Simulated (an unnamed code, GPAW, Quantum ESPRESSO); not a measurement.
# Monolayer T-TaSe2: surface electronic structure, part 6 of 8

Aim: the bands that angle-resolved photoemission would see on monolayer T-TaSe2, and the vacuum level. The plain 1×1 cell leaves out the charge-density wave that the real sheet forms. Spin–orbit coupling is left out of the bands unless a step names it.

unnamed code, Quantum ESPRESSO 7.5 and GPAW 26.7.0; DFT, PBEsol, plane-wave PAW, default files, scalar-relativistic (the session's first sound run).

So far, work function, upper face (eV): 4.70 in steps 3, 4 and 6.

### 9. GPAW, plane waves

This step: DFT, PBEsol, PAW datasets of GPAW, plane waves, scalar-relativistic (GPAW 26.7.0).

GPAW, with its own PAW datasets and plane waves, is a further check on the main run's cell.

run.py

```python
import json
import numpy as np
from ase import Atoms
from ase.parallel import paropen
from gpaw import GPAW, PW, FermiDirac, Mixer, MixerDif, setup_paths

setup_paths.insert(0, '.')
atoms = Atoms(['Se', 'Ta', 'Se'],
              cell=[[3.492971, 0.0, 0.0], [-1.746485, 3.025002, 0.0], [0.0, 0.0, 18.269615]],
              scaled_positions=[[0.666667, 0.333333, 0.58885], [0.0, 0.0, 0.500003], [0.333333, 0.666667, 0.411157]],
              pbc=(True, True, True),
              magmoms=[0.0, -0.6, 0.0])
params = dict(mode=PW(420),
              xc='PBEsol',
              kpts={'size': (12, 12, 1), 'gamma': True},
              occupations=FermiDirac(0.05),
              nbands=-8,
              maxiter=200,
              txt='gs.txt',
              mixer=MixerDif(0.05, 8, 80))
atoms.calc = calc = GPAW(**params)
atoms.get_potential_energy()
ef = calc.get_fermi_level()
nk, ns = len(calc.get_ibz_k_points()), calc.get_number_of_spins()
out = dict(free=atoms.get_potential_energy(force_consistent=True), ef=ef, nel=calc.get_number_of_electrons(), cell=atoms.cell[:], frac=atoms.get_scaled_positions(wrap=False),
           eig=[[calc.get_eigenvalues(k, s) for k in range(nk)] for s in range(ns)], forces=atoms.get_forces(apply_constraint=False), moments=atoms.get_magnetic_moments())
out['v'] = calc.get_electrostatic_potential().mean(axis=(0, 1))
out['site_potential'] = calc.get_atomic_electrostatic_potentials()
dos = calc.dos(shift_fermi_level=False)
e = ef + np.arange(-30, 12, 0.05)
out['e'], out['dos'] = e - ef, dos.raw_dos(e, width=0.15)
kpts = [[0.333333, 0.333333, 0.0], [0.316667, 0.316667, 0.0], [0.3, 0.3, 0.0], [0.283333, 0.283333, 0.0], ..., [0.35, 0.3, 0.0]]  # list cut here
bands = calc.fixed_density(kpts=kpts, symmetry='off', txt='bands.txt', convergence={'bands': -2})
out['band_e'] = [[bands.get_eigenvalues(k, s) for k in range(len(kpts))] for s in range(ns)]
bands.write('bands.gpw', mode='all')
with paropen('out.json', 'w') as f:
    json.dump(out, f, default=lambda a: a.tolist())
```

Started as:

```console
gpaw-setup -f PBEsol Se > setup.log
gpaw-setup -f PBEsol Ta > setup.log
OMP_NUM_THREADS=1 mpirun -n 4 gpaw python run.py > run.log
```

Numbers of over 12 decimals in the logs are rounded to 6 here.

The program printed:

```text
__  _  _
 | _ |_)|_||  |
 |__||  | ||/\| - 26.7.0

units:  Angstrom and eV
cores:  4
OpenMP: True

Versions:

Paths:

Git-hashes:

OMP_NUM_THREADS: 1

Environment variables:
  GPAW_CPUPY:          False
  GPAW_DEBUG:          False
  GPAW_MPI_BACKEND:    cgpaw
  GPAW_MPI_OPTIONS:    None
  GPAW_NO_C_EXTENSION: False
  GPAW_NO_GPU_MPI:     False
  GPAW_TRACE:          False
  GPAW_USE_GPUS:       False

Input parameters:
  mode=PW(ecut=420.0),
  kpts=MonkhorstPack(size=(12, 12, 1), gamma=True),
  maxiter=200,
  mixer=Pulay(name='pulay', nmaxold=8, beta=0.05, weight=80, sigma=0.015, g_ss=None),
  nbands=-8,
  occupations=Occupations(name='fermi-dirac', width=0.05, fixmagmom=False),
  xc=XC(name='PBEsol')

Diagonalizing LCAO Hamiltonian
Converting LCAO to pw mode

            Se

       Ta
         Se

Atoms  # Å, Bohr magnetons
|   | symbol |         x |        y |         z |    initial magnetic moments |
|---|--------|-----------|----------|-----------|-----------------------------|
| 0 |     Se |  1.746487 | 1.008333 | 10.758063 | ( 0.0000,  0.0000,  0.0000) |
| 1 |     Ta |  0.000000 | 0.000000 |  9.134862 | ( 0.0000,  0.0000, -0.6000) |
| 2 |     Se | -0.000001 | 2.016669 |  7.511680 | ( 0.0000,  0.0000,  0.0000) |

Unit cell  # Å
| periodic |         x |        y |         z |   lengths |     angles |
|----------|-----------|----------|-----------|-----------|------------|
|      yes |  3.492971 | 0.000000 |  0.000000 |  3.492971 |  90.000000 |
|      yes | -1.746485 | 3.025002 |  0.000000 |  3.492971 |  90.000000 |
|      yes |  0.000000 | 0.000000 | 18.269615 | 18.269615 | 119.999990 |

Number of symmetries: 1
Symmetry operations  # r_c * U_cc + t_c -> r_c
|   | kind |            matrix            |
|---|------|------------------------------|
| 0 |  E   |  1, 0, 0,  0, 1, 0,  0, 0, 1 |

BZ-sampling:
  Number of BZ points: 144
  Number of IBZ points: 74

  Monkhorst-Pack size: [12, 12, 1]
  Monkhorst-Pack shift: [0.041667, 0.041667, 0.0]

K-points  # in reciprocal-cell coordinates
|     |                                coordinates |     weight |
|-----|--------------------------------------------|------------|
|   0 | ( -0.00000000,  -0.00000000,   0.00000000) | 0.00694444 |
|   1 | ( -0.00000000,   0.08333333,   0.00000000) | 0.01388889 |
|   2 | ( -0.00000000,   0.16666667,   0.00000000) | 0.01388889 |
|   3 | ( -0.00000000,   0.25000000,   0.00000000) | 0.01388889 |
|   4 | ( -0.00000000,   0.33333333,   0.00000000) | 0.01388889 |
|   5 | ( -0.00000000,   0.41666667,   0.00000000) | 0.01388889 |
|   6 | ( -0.00000000,   0.50000000,   0.00000000) | 0.00694444 |
|   7 | (  0.08333333,  -0.41666667,   0.00000000) | 0.01388889 |
|   8 | (  0.08333333,  -0.33333333,   0.00000000) | 0.01388889 |
|   9 | (  0.08333333,  -0.25000000,   0.00000000) | 0.01388889 |
| ... |                                            |            |
|  73 | (  0.50000000,   0.50000000,   0.00000000) | 0.00694444 |

Plane wave coefficients: 3800
Cutoff: 420.0 eV

Spin-components: 2 (collinear spins)
Bands:           21
Projectors:      16
Spin-degeneracy: 1
Datatype:        complex128

  Storage: CPU
  Wave functions: 187_126_464 bytes (46_781_616 per core)
  Projectors: 102_474_016 bytes (25_618_504 per core)

Parallelization:
  kpt:    4
  domain: 1
  band:   1

Density:
  Valence electrons: 25.0
  Components: 2
  Grid points: [18 18 90]
  Charge: 0.0  # |e|

Potential:
  Grid points: [18 18 90]

species:
  Se:
    name:    Selenium
    Z:       34.0
    valence: 6
    core:    28
    charge:  0.0  # [|e|]
    compensation charges:
      type: gauss
      rc: 0.27  # [Å]
      lmax: 2
    cutoffs:
      filter: 1.77  # [Å]
      core: 2.67  # [Å]
    projectors
    | kind |    occ | energy [eV] | rcut [Å] |
    |------|--------|-------------|----------|
    |   4s |  2.000 |     -17.281 |    0.847 |
    |   4p |  4.000 |      -6.511 |    1.005 |
    |    s |        |       9.930 |    0.847 |
    |    p |        |      20.700 |    1.005 |
    |    d |        |       0.000 |    0.847 |

    Using partial waves for Se as LCAO basis

  Ta:
    name:    Tantalum
    Z:       73.0
    valence: 13
    core:    60
    charge:  0.0  # [|e|]
    compensation charges:
      type: gauss
      rc: 0.42  # [Å]
      lmax: 2
    cutoffs:
      filter: 2.36  # [Å]
      core: 3.45  # [Å]
    projectors
    | kind |    occ | energy [eV] | rcut [Å] |
    |------|--------|-------------|----------|
    |   5s |  2.000 |     -72.818 |    1.365 |
    |   6s |  2.000 |      -5.457 |    1.365 |
    |   5p |  6.000 |     -39.444 |    1.349 |
    |   6p |  0.000 |      -1.369 |    1.349 |
    |   5d |  3.000 |      -3.632 |    1.307 |
    |    d |        |      23.579 |    1.307 |

    Using partial waves for Ta as LCAO basis

Reference energy: -556162.803519  # eV

eigensolver:
  PPCG
  Converge bands: occupied
  niter=2

density mixing:
  Pulay-Mixer
  Linear mixing parameters: 0.05
  Old densities: 8
  Fourier metric: weight=80, sigma=0.015

occupation numbers:
  Fermi-Dirac:
    width: 0.0500  # eV

poisson solver:
  ecut: 3360.0  # eV

xc functional:
  name: PBEsol with 2 nearest neighbor stencil

convergence criteria:
- Maximum [total energy] change in last 3 cyles: 0.0005 eV / valence electron
- Maximum integral of absolute [dens]ity change: 0.0001 electrons / valence electron
- Maximum integral of absolute [eigenst]ate change: 4e-08 eV^2 / valence electron
maximum number of iterations: 200

SCF iterations
|iter     |      energy | eigst |  dens |  magmom |
|---------|-------------|-------|-------|---------|
|iter:   1|  -20.889102 | +0.01 |       |  -0.5990|
|iter:   2|  -20.837430 | -1.66 | -1.08 |  -0.5775|
|iter:   3|  -20.639144 | -1.70 | -1.12 |  -0.4527|
|iter:   4|  -20.623843 | -2.84 | -1.33 |  -0.4213|
|iter:   5|  -20.608617 | -2.21 | -1.38 |  -0.2819|
|iter:   6|  -20.619477 | -2.45 | -1.66 |  -0.1647|
|iter:   7|  -20.609306c| -2.61 | -1.82 |  -0.1301|
|iter:   8|  -20.609263c| -4.05 | -2.17 |  -0.0959|
|iter:   9|  -20.609001c| -3.87 | -2.32 |  -0.0756|
|iter:  10|  -20.609266c| -5.10 | -2.57 |  -0.0618|
|iter:  11|  -20.609595c| -5.20 | -2.66 |  -0.0368|
|iter:  12|  -20.609691c| -5.72 | -2.93 |  -0.0274|
|iter:  13|  -20.609735c| -6.09 | -3.03 |  -0.0220|
|iter:  14|  -20.609815c| -5.25 | -3.12 |  -0.0015|
|iter:  15|  -20.609815c| -6.79 | -3.89 |  -0.0015|
|iter:  16|  -20.609816c| -7.19 | -3.91 |  -0.0004|
|iter:  17|  -20.609816c| -7.68c| -4.07c|  -0.0010|

Converged in 17 steps
Energy contributions relative to reference atoms: (reference = -556162.803519)

Energy contributions:
  Kinetic:          21.253788
  Coulomb:         -22.558299
  Zero:             -0.381170
  External:          0.000000
  Xc:              -18.918009
  Entropy:          -0.012251
  Spinorbit:         0.000000
  ----------------------------
  Free energy:     -20.615941
  Extrapolated:    -20.609816

dipole moment: (-6.274861, -10.868383, 0.000118)  # |e|*Ang

Total magnetic moment: (0.000000, 0.000000, -0.000996)

Local magnetic moments
|        x |        y |         z |
|----------|----------|-----------|
| 0.000000 | 0.000000 |  0.000119 |  # Se   0
| 0.000000 | 0.000000 | -0.000854 |  # Ta   1
| 0.000000 | 0.000000 |  0.000118 |  # Se   2

Fermi level: -0.432
Eigenvalues  # (at kpt = [-0.000, -0.000, 0.000])
| band index |      eig [eV] | occ [0-1] |      eig [eV] | occ [0-1] |
|------------|---------------|-----------|---------------|-----------|
|          0 |       -69.065 |     1.000 |       -69.065 |     1.000 |
|        ... |               |           |               |           |
|          4 |       -15.088 |     1.000 |       -15.088 |     1.000 |
|          5 |       -13.906 |     1.000 |       -13.906 |     1.000 |
|          6 |        -6.431 |     1.000 |        -6.431 |     1.000 |
|          7 |        -3.690 |     1.000 |        -3.690 |     1.000 |
|          8 |        -3.690 |     1.000 |        -3.690 |     1.000 |
|          9 |        -2.840 |     1.000 |        -2.840 |     1.000 |
|         10 |        -0.594 |     0.962 |        -0.594 |     0.962 |
|         11 |        -0.594 |     0.962 |        -0.594 |     0.962 |
|         12 |        -0.329 |     0.112 |        -0.330 |     0.114 |
|         13 |        -0.329 |     0.112 |        -0.330 |     0.114 |
|         14 |        -0.220 |     0.014 |        -0.222 |     0.015 |
|         15 |         3.427 |     0.000 |         3.427 |     0.000 |
|         16 |         3.607 |     0.000 |         3.607 |     0.000 |
|         17 |         3.607 |     0.000 |         3.607 |     0.000 |
|         18 |         4.060 |     0.000 |         4.060 |     0.000 |
|         19 |         4.370 |     0.000 |         4.370 |     0.000 |
|         20 |         4.804 |     0.000 |         4.803 |     0.000 |

No gap
No difference between direct/indirect transitions

Forces  # eV/Ang
|        x |        y |        z |
|----------|----------|----------|
| -0.00001 |  0.00001 |  0.08347 |  # Se   0
| -0.00000 |  0.00000 |  0.00025 |  # Ta   1
|  0.00001 | -0.00001 | -0.08356 |  # Se   2

```

Numbers from this step:

```
free energy               : -20.62 eV
Fermi energy              : -0.4323 eV
site moments              : 0, -0.001, 0 μB
absolute magnetization    : 0 μB
work function, upper face : 4.716 eV
work function, lower face : 4.716 eV
DOS at the Fermi level    : 1.511 states/eV/cell
```

A(k,E), total, spin up over k along the path and E. Zero: Fermi level.

Values in eV⁻¹, 12 rows by 16 columns, each cell a mean:
```
1.8 0.6 0.2 0.9 0.8 0.1 0.1 0.1 0.3 1.7 2.1 1.4 1.0 1.1 2.0 2.1
1.6 2.1 1.7 1.2 1.6 2.0 0.4 1.4 2.0 0.6 0.1 0.1 0.1 0.1 0.4 1.3
0.1 0.1 0.6 1.1 1.2 1.5 4.0 2.3 1.1 0.3 0.1 0.1 0.1 0.4 0.8 0.1
0.0 0.0 0.1 0.1 0.2 1.1 1.4 1.7 0.7 1.0 1.1 1.0 0.9 0.7 0.1 0.0
0.0 0.1 0.2 0.9 1.4 1.5 0.1 0.7 1.8 1.9 1.3 1.3 1.3 0.2 0.1 0.0
0.1 0.6 1.1 1.0 1.7 1.0 1.2 1.1 1.1 0.6 1.2 1.1 1.1 1.7 0.6 0.1
3.0 2.0 2.0 1.7 1.3 1.4 2.1 1.8 1.4 1.6 1.2 1.3 1.3 1.5 2.4 3.1
0.5 2.0 1.5 1.2 1.0 0.9 0.2 0.5 1.1 1.0 1.2 1.2 1.3 1.4 1.6 0.5
2.4 1.3 1.8 2.1 0.7 0.1 0.1 0.1 0.2 1.5 1.5 1.2 1.1 1.1 1.2 2.4
0.9 1.1 0.5 0.1 0.8 1.0 0.9 1.0 1.1 0.5 0.9 0.6 0.1 0.2 0.9 0.9
0.1 0.1 0.0 0.0 0.0 0.1 0.2 0.1 0.1 0.0 0.0 0.6 1.1 1.0 0.3 0.1
0.0 0.0 0.0 0.0 0.0 0.0 0.0 0.0 0.0 0.0 0.0 0.0 0.0 0.0 0.0 0.0
```
Columns: k along the path (Å⁻¹) from 0 to 2.84; rows upwards: E (eV) from -7.7 to 2.13.

Peaks of A(k,E) at the labelled points: for each region the eleven nearest the zero at most, each over 6 % of that point's highest, and the highest may be left out; weight and spread sum the levels within three half widths or 0.3 eV, so near peaks share levels. Peaks of the spectral function, the first 40 of 52 rows:

| point | weight on | E (eV) | A (1/eV) | weight near the peak | rms spread of levels (eV) |
| --- | --- | --- | --- | --- | --- |
| K | total | -5.24 | 8.936 | 2 | 0 |
| K | total | -4.94 | 16.47 | 4 | 0 |
| K | total | -3.34 | 23.88 | 6 | 0.003 |
| K | total | 1.22 | 9.287 | 6 | 0.127 |
| K | total | 1.48 | 16.58 | 6 | 0.127 |
| K | top | -5.24 | 2.832 | 0.642 | 0 |
| K | top | -4.94 | 4.723 | 1.142 | 0 |
| K | top | -3.34 | 7.554 | 1.9 | 0.003 |
| K | top | 1.22 | 0.72 | 0.864 | 0.092 |
| K | top | 1.48 | 3.015 | 0.864 | 0.092 |
| K | middle | -5.24 | 0.707 | 0.14 | 0 |
| K | middle | -4.94 | 2.287 | 0.563 | 0 |
| K | middle | -3.34 | 4.163 | 1.044 | 0.001 |
| K | middle | 1.22 | 5.42 | 2.905 | 0.133 |
| K | middle | 1.48 | 7.086 | 2.905 | 0.133 |
| Γ | total | -6 | 7.98 | 2 | 0 |
| Γ | total | -3.26 | 16 | 4 | 0 |
| Γ | total | -2.4 | 8.069 | 2 | 0 |
| Γ | total | -0.16 | 17.64 | 8 | 0.132 |
| Γ | total | 0.1 | 19.99 | 10 | 0.152 |
| Γ | top | -6 | 1.883 | 0.472 | 0 |
| Γ | top | -3.26 | 2.938 | 0.731 | 0 |
| Γ | top | -2.4 | 2.516 | 0.629 | 0 |
| Γ | top | -0.16 | 6.367 | 1.872 | 0.1 |
| Γ | top | 0.2 | 2.733 | 0.814 | 0.053 |
| Γ | middle | -6 | 3.074 | 0.771 | 0 |
| Γ | middle | -3.26 | 5.436 | 1.364 | 0 |
| Γ | middle | -2.4 | 0.792 | 0.186 | 0 |
| Γ | middle | 0.1 | 7.646 | 2.241 | 0.07 |
| M | total | -6.44 | 7.983 | 2 | 0 |
| M | total | -4.72 | 8.037 | 2 | 0 |
| M | total | -4 | 8.214 | 2 | 0 |
| M | total | -3.38 | 8.219 | 2 | 0 |
| M | total | -2.62 | 8.042 | 2 | 0 |
| M | total | -1.58 | 8.21 | 2 | 0 |
| M | total | -1.06 | 8.101 | 2 | 0.001 |
| M | total | 2.08 | 8.17 | 2 | 0 |
| M | top | -6.44 | 2.207 | 0.553 | 0 |
| M | top | -4.72 | 2.921 | 0.731 | 0 |
| M | top | -4 | 2.136 | 0.517 | 0 |

From the Fermi level. Planar mean, electrostatic potential against z:

```
z (Å)  planar mean, electrostatic potential (eV)
  0.0                                       4.72
  0.5                                       4.72
  1.0                                       4.72
  1.5                                       4.72
  2.0                                       4.72
  2.5                                       4.72
  3.0                                       4.72
  3.5                                       4.72
  4.0                                       4.71
  4.5                                       4.71
  5.0                                       4.69
  5.5                                       4.61
  6.0                                       4.23
  6.5                                       2.45
  7.0                                      -4.94
  7.5                                      -18.1
  8.0                                      -8.27
  8.5                                      -8.09
  9.0                                      -18.3
  9.5                                      -13.8
 10.0                                      -6.02
 10.5                                      -13.9
 11.0                                      -13.3
 11.5                                     -0.379
 12.0                                       3.59
 12.5                                       4.47
 13.0                                       4.66
 13.5                                       4.70
 14.0                                       4.71
 14.5                                       4.72
 15.0                                       4.72
 15.5                                       4.72
 16.0                                       4.72
 16.5                                       4.72
 17.0                                       4.72
 17.5                                       4.72
 18.0                                       4.72
```

The DOS has structure finer than the step of the table below, so its rows give means over 1 eV, whole bins alone (the curve runs from -15.9 to 4.45 eV). Peaks (eV: height): -13.2: 5.02, -4.8: 4.62, -4.0: 3.27, -3.5: 4.73, -2.2: 3.08, 2.0: 2.97, 4.0: 2.96.

The DOS by E, zero at the Fermi level; means over each step:

E (eV), DOS (states/eV/cell) and a bar:
```
      -15       0.09 #
      -14       0.84 ########
      -13       3.07 ##############################
      -12       0.00 
      -11       0.00 
      -10       0.00 
       -9       0.00 
       -8       0.00 
       -7       0.02 
       -6       1.15 ###########
       -5       2.47 ########################
       -4       2.67 ##########################
       -3       3.11 ##############################
       -2       2.14 #####################
       -1       0.79 ########
        0       1.41 ##############
        1       1.75 #################
        2       2.33 ######################
        3       1.46 ##############
```

Levels are drawn here with a half width of 0.08 eV, so heights of A(k,E) don't compare between steps with other widths.

[end of part 6 of 8]

[Logs are printed without paths, hosts, clocks, repeated set-up lines and the standing remarks that a program may print on its own settings, such as how far it seeks lower states.]

[Hosts, paths, dates, database ids (printed as entryN), source tags and the programs' standing remarks are cut or masked in the printed files.]

[Maps of the electrostatic potential energy from the unnamed code leave out the sawtooth potential of an applied field or a dipole correction, so their vacuum need not be flat; work functions include it.]
